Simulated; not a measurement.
System: CsEuCl3, space group P4mm.

Symmetry: P4mm, No. 99, tetragonal system. The conventional cell has a = 5.588 Å, b = 5.588 Å, c = 5.619 Å, α = 90.00°, β = 90.00°, γ = 90.00°. Nearest to Cs lie 12 Cl at 3.95 to 3.96 Å. Nearest to Eu lie 6 Cl at 2.60 to 3.02 Å. Nearest to Cl lie 2 Eu at 2.60 to 3.02 Å and 4 Cs at 3.95 Å. Nearest to Cl lie 2 Eu at 2.79 Å and 4 Cs at 3.96 Å. Farther neighbours and most contacts between anions are not listed.

```yaml
crystal:
  lattice:
    - [11.17600, 0.00000, 0.00000]
    - [5.58800, 5.58800, 0.00000]
    - [0.00000, 0.00000, 5.61900]
  atoms:
    - { symbol: Cs, position: [0.00000, 0.00000, 0.00000] }
    - { symbol: Cs, position: [0.50000, 0.00000, 0.00000] }
    - { symbol: Eu, position: [0.00000, 0.50000, 0.51200] }
    - { symbol: Eu, position: [0.50000, 0.50000, 0.51200] }
    - { symbol: Cl, position: [0.00000, 0.50000, 0.97400] }
    - { symbol: Cl, position: [0.50000, 0.50000, 0.97400] }
    - { symbol: Cl, position: [0.75000, 0.50000, 0.50000] }
    - { symbol: Cl, position: [0.25000, 0.50000, 0.50000] }
    - { symbol: Cl, position: [0.25000, 0.00000, 0.50000] }
    - { symbol: Cl, position: [0.75000, 0.00000, 0.50000] }
```

Method: PBEsol with U = 6 eV on Eu f; plane-wave spin-polarised DFT, collinear, default PAW files, self-consistent single point. Run with cutoff 420 eV, 3×6×6 k-mesh, Fermi-Dirac occupations, smearing width 0.1 eV, search for lower states off, initial order antiferro q=(1/2,1/2,0) +-, supercell matrix ([2, 0, 0], [1, 1, 0], [0, 0, 1]), start orbitals atoms, PAW set soft 2, starting moments 0 0 7 -7 0 0 0 0 0 0 μB. Functional: PBEsol with U = 6 eV on Eu f. The cell is a database entry; whether it is the phase that this substance takes at low temperature was not checked, so the results belong to this structure alone. The program's own search for lower states was off in the run that this rests on. The 4f shell is half filled, so it carries no orbital moment to first order.

Question: Predict the site moment.

By Hund's rule a half-filled 4f shell holds seven parallel spins, so Eu carries about 7 μB. Opposed moments of equal size cancel, so the cell has no net moment. Symmetry leaves 4 kinds of site among the 10 atoms, and equivalent atoms carry values of equal size. Of the site moment by atom, the largest in size is 6.78 μB, on Eu3.

Site moment by atom:

```tsv
atom	site moment (μB)
Cs1	0.00
Cs2	0.00
Eu3	6.78
Eu4	-6.78
Cl5	-0.01
Cl6	0.01
Cl7	0.00
Cl8	0.00
Cl9	0.00
Cl10	0.00
```

The run (SCF, PBEsol+U, spin-polarised, CsEuCl3, 10 atoms, k-mesh 3×6×6, cutoff 420 eV) took 39 s on 4 threads of Arm Neoverse V2, shared host.

[Logs and program files are shortened in this print: banners, set-up blocks, solver, clock and traceback lines can be left out without a mark of their own.]

[Logs are printed without paths, hosts, clocks, repeated set-up lines and the standing remarks that a program may print on its own settings, such as how far it seeks lower states.]

[Hosts, paths, dates, database ids (printed as entryN), source tags and the programs' standing remarks are cut or masked in the printed files.]

[Where a cell is said to come from a database of computed structures, the database is the Materials Project.]
